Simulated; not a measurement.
# Bands, cutoff and cost in G0W0 for LaNbO4 (C2/c), part 2 of 2

Wanted: a G0W0 gap for LaNbO4 (C2/c) that is converged in bands and cutoff, or an estimate of the limit.

G0W0 on LDA, plane waves, PAW. Known limits of the many-body steps: not at the basis limit; f levels unsure; no spin-orbit coupling; coarse k mesh.

So far. Step 4 (763 empty bands, screening to 160 eV): Against the run with 4×4×4 mesh, 355 empty bands, screening to 96 eV, the gap moves by +0.05 eV. Step 5 (Changing the k mesh: 2×2×2 mesh, 355 empty bands …): Against the run with 4×4×4 mesh, 355 empty bands, screening to 96 eV, the gap moves by +0.0005 eV.

### Step 6. Changing the frequency model: 4×4×4 mesh, 355 empty bands, screening to 96 eV, plasmon pole

A plasmon pole stands in for the full frequency dependence of the screening; this run shows what that costs in accuracy.

The input, input.yaml:

```yaml
crystal:
  lattice:
    - [3.6708003299, -5.7595, 0.0]
    - [3.6708003299, 5.7595, 0.0]
    - [-3.4059400324, 0.0, 3.931042379]
  atoms:
    - { symbol: La, position: [0.6299844719, 0.3700155281, 0.25] }
    - { symbol: La, position: [0.3700155281, 0.6299844719, 0.75] }
    - { symbol: Nb, position: [0.1021045416, 0.8978954584, 0.25] }
    - { symbol: Nb, position: [0.8978954584, 0.1021045416, 0.75] }
    - { symbol: O, position: [0.0552478889, 0.6492337013, 0.3415243402] }
    - { symbol: O, position: [0.3507662987, 0.9447521111, 0.1584756598] }
    - { symbol: O, position: [0.9447521111, 0.3507662987, 0.6584756598] }
    - { symbol: O, position: [0.6492337013, 0.0552478889, 0.8415243402] }
    - { symbol: O, position: [0.7953590848, 0.7316029856, 0.8130016407] }
    - { symbol: O, position: [0.2683970144, 0.2046409152, 0.6869983593] }
    - { symbol: O, position: [0.2046409152, 0.2683970144, 0.1869983593] }
    - { symbol: O, position: [0.7316029856, 0.7953590848, 0.3130016407] }
kpoints:
  mp_grid: { grid: [4, 4, 4] }
hamiltonian:
  xc: lda
scf:
  occupations: { method: fixed }
gw:
  n_empty_bands: 355
  ecut_chi: 96
  qp_bands: [v4, c4]
  qp_kpoints: band_edges
  screening: { model: godby_needs }
```

Started as:

```sh
$ dft run input.yaml --threads 24 --pin off --max-ram 82944MiB --backend cuda --events-out ev --progress --plain --runs-dir out --devices 1 --max-vram 78GiB
```

Numbers of over 12 decimals in the logs are rounded to 6 here.

The log of the run:

```text
GPUs: using 1 of 1 available (devices: 1).
[...]
Crystal: 12 atoms, lattice volume = 166.220 Å³
Basis set: ecut = 420 eV, 3257 PW (Γ)
Bands: 60, of which v1, the nominal top of the filled ones, is band 48 counted from 1 (47 counted from 0)
Symmetry: 4 space group operations
[...]
k-points: 24 of 64
[...]
17    50     12.7953   -14.3667    -5.0718   -21.4741  0.8105    14.8479    14.8309  root
    17    51     12.8948   -14.5577    -5.4487   -22.3343  0.8121    15.2445    15.2227  root
[...]
23    49     12.5688   -13.3739    -4.8606   -19.9654  0.8149    14.3111    14.2997  root
    23    50     12.5688   -13.3739    -4.8606   -19.9654  0.8149    14.3111    14.2997  root
    23    51     13.1124   -15.2632    -5.5253   -23.2763  0.8088    15.6279    15.6002  root
    23    52     13.1124   -15.2632    -5.5253   -23.2763  0.8088    15.6279    15.6002  root
[key lines of the parts left out:]
SCF converged after 8 iterations
```

Elapsed: 33 s, on 1 × NVIDIA GB200 (shared by 2 runs) with 24 threads of Arm Neoverse V2, shared host; peak memory 3 GiB.

This step gave:

* bands summed: 403
* plasmon-pole fit frequency: 28.22 eV
* RPA ε∞ on this mesh (eigenvalues): 4.502, 4.616, 5.023
* plane waves in the screening matrix: 357
* G0W0 gap on the mesh: 5.331 eV
* k of the valence top: 0, 0, 0
* k of the conduction bottom: -0.5, -0.5, 0
* starting gap on the mesh: 3.660 eV
* least direct G0W0 gap on the computed points: 5.478 eV

Against the run with 4×4×4 mesh, 355 empty bands, screening to 96 eV, the gap moves by +0.02 eV.

### Step 7. Changing the files: 4×4×4 mesh, 355 empty bands, screening to 96 eV, hard PAW files

Other atomic data (hard PAW) test the pseudisation: the cutoff goes from 420 to 930 eV, with the same valence electrons.

input.yaml, as its differences from that of step 6:

```diff
@@ -22,2 +22,3 @@
   xc: lda
+  pseudopotentials: { kind: paw, source: dft }
 scf:
@@ -29,2 +30,2 @@
   qp_kpoints: band_edges
-  screening: { model: godby_needs }
+  screening: { model: contour_deformation }
```

The log of the run:

```text
GPUs: using 1 of 1 available (devices: 1).
[...]
Crystal: 12 atoms, lattice volume = 166.220 Å³
Basis set: ecut = 930 eV, 10695 PW (Γ)
Bands: 60, of which v1, the nominal top of the filled ones, is band 48 counted from 1 (47 counted from 0)
Symmetry: 4 space group operations
[...]
k-points: 24 of 64
[...]
17    51     12.9578   -14.5000    -5.5966   -22.2221  0.7757    15.1549    15.0832  root
[...]
21    52     13.2697   -15.5308    -6.6287   -25.0460  0.7717    16.3247    16.1563  root ?
[...]
23    49     12.6268   -13.3497    -4.9672   -19.9287  0.7823    14.2728    14.2386  root
    23    50     12.6268   -13.3497    -4.9672   -19.9287  0.7823    14.2728    14.2386  root
    23    51     13.1763   -15.1886    -5.6845   -23.1196  0.7707    15.5069    15.4228  root
    23    52     13.1763   -15.1886    -5.6845   -23.1196  0.7707    15.5069    15.4228  root
[key lines of the parts left out:]
SCF converged after 11 iterations
```

Elapsed: 54 s, on 1 × NVIDIA GB200 (shared by 2 runs) with 24 threads; peak memory 4.4 GiB; 2.7 min of CPU time.

Numbers from this step:

| Item | Value |
| --- | --- |
| bands summed | 403 |
| RPA ε∞ on this mesh (eigenvalues) | 4.501, 4.614, 5.022 |
| plane waves in the screening matrix | 357 |
| G0W0 gap on the mesh | 5.306 eV |
| k of the valence top | 0, 0, 0 |
| k of the conduction bottom | -0.5, -0.5, 0 |
| starting gap on the mesh | 3.658 eV |
| least direct G0W0 gap on the computed points | 5.453 eV |

Against the run with 4×4×4 mesh, 355 empty bands, screening to 96 eV, the gap moves by −0.004 eV.

### Step 8. The runs together

Times are wall times on 1 × NVIDIA GB200 (shared by 2 runs) with 24 threads of Arm Neoverse V2, shared host, good to a factor of about two.

```
 mesh        files            frequency  bands summed  cutoff (eV)  start (eV)  G0W0 (eV)   time  host memory (GiB)
4×4×4  default PAW  contour deformation           173           48       3.660      5.530   11 s                1.5
4×4×4  default PAW  contour deformation           403           96       3.660      5.310   21 s                2.3
4×4×4  default PAW  contour deformation           811          160       3.660      5.364   61 s                4.4
2×2×2  default PAW  contour deformation           403           96       3.657      5.311  2.8 s                1.4
4×4×4  default PAW         plasmon pole           403           96       3.660      5.331   33 s                3.0
4×4×4     hard PAW  contour deformation           403           96       3.658      5.306   54 s                4.4
```

How the two edges are built up, in eV (the quasiparticle level is the starting level plus Σx plus Σc less Vxc):

```
      run               edge  start      Σx     Σc     Vxc     Z     QP
173 bands        valence top   8.63  -25.83   4.77  -21.07  0.76   8.64
173 bands  conduction bottom  12.28  -11.75  -4.45  -18.09  0.80  14.17
403 bands        valence top   8.63  -25.83   4.53  -21.07  0.75   8.40
403 bands  conduction bottom  12.28  -11.75  -4.91  -18.09  0.80  13.71
811 bands        valence top   8.63  -25.83   4.27  -21.07  0.74   8.14
811 bands  conduction bottom  12.28  -11.75  -5.12  -18.09  0.80  13.51
```

### Step 9. Results

| Property | Result |
| --- | --- |
| 173 bands, 48 eV | 5.530 eV |
| 403 bands, 96 eV | 5.310 eV |
| 811 bands, 160 eV | 5.364 eV |
| mesh and start | 4×4×4, LDA |

**Reading.** From 173 to 811 bands the gap moves by −0.17 eV while the time grows 5.7-fold. Σc changes by −0.50 eV at the valence top and −0.67 eV at the conduction bottom, so the levels themselves move more than the gap between them. The gap turns back along the series, so no limit is drawn from it. On the 2×2×2 mesh in place of 4×4×4 the gap differs by +0.0005 eV, of which −0.002 eV is already in the start. The plasmon-pole model gives +0.02 eV against contour deformation, 1 % of the correction, and saved no time in this program. Hard PAW files move the gap by −0.004 eV at equal bands and cutoff, −0.002 eV of it in the start. Empty 4f levels lie among the conduction bands. Their place in the start is unsure; it enters the screening, and the edge itself where they lie low. The many-body steps are scalar-relativistic: spin-orbit coupling is not in them.

[Paths, hosts, dates, memory and timing lines, banners, echoed tables and standing remarks are left out of the program output.]

[Logs are printed without paths, hosts, clocks, repeated set-up lines and the standing remarks that a program may print on its own settings, such as how far it seeks lower states.]

[Runs of the session that timed out or met a known fault of the program may be left out.]

[Cells called generated may have been cut or substituted from an entry of the Crystallography Open Database or the Materials Project.]

[Hosts, paths, dates, database ids (printed as entryN), source tags and the programs' standing remarks are cut or masked in the printed files.]
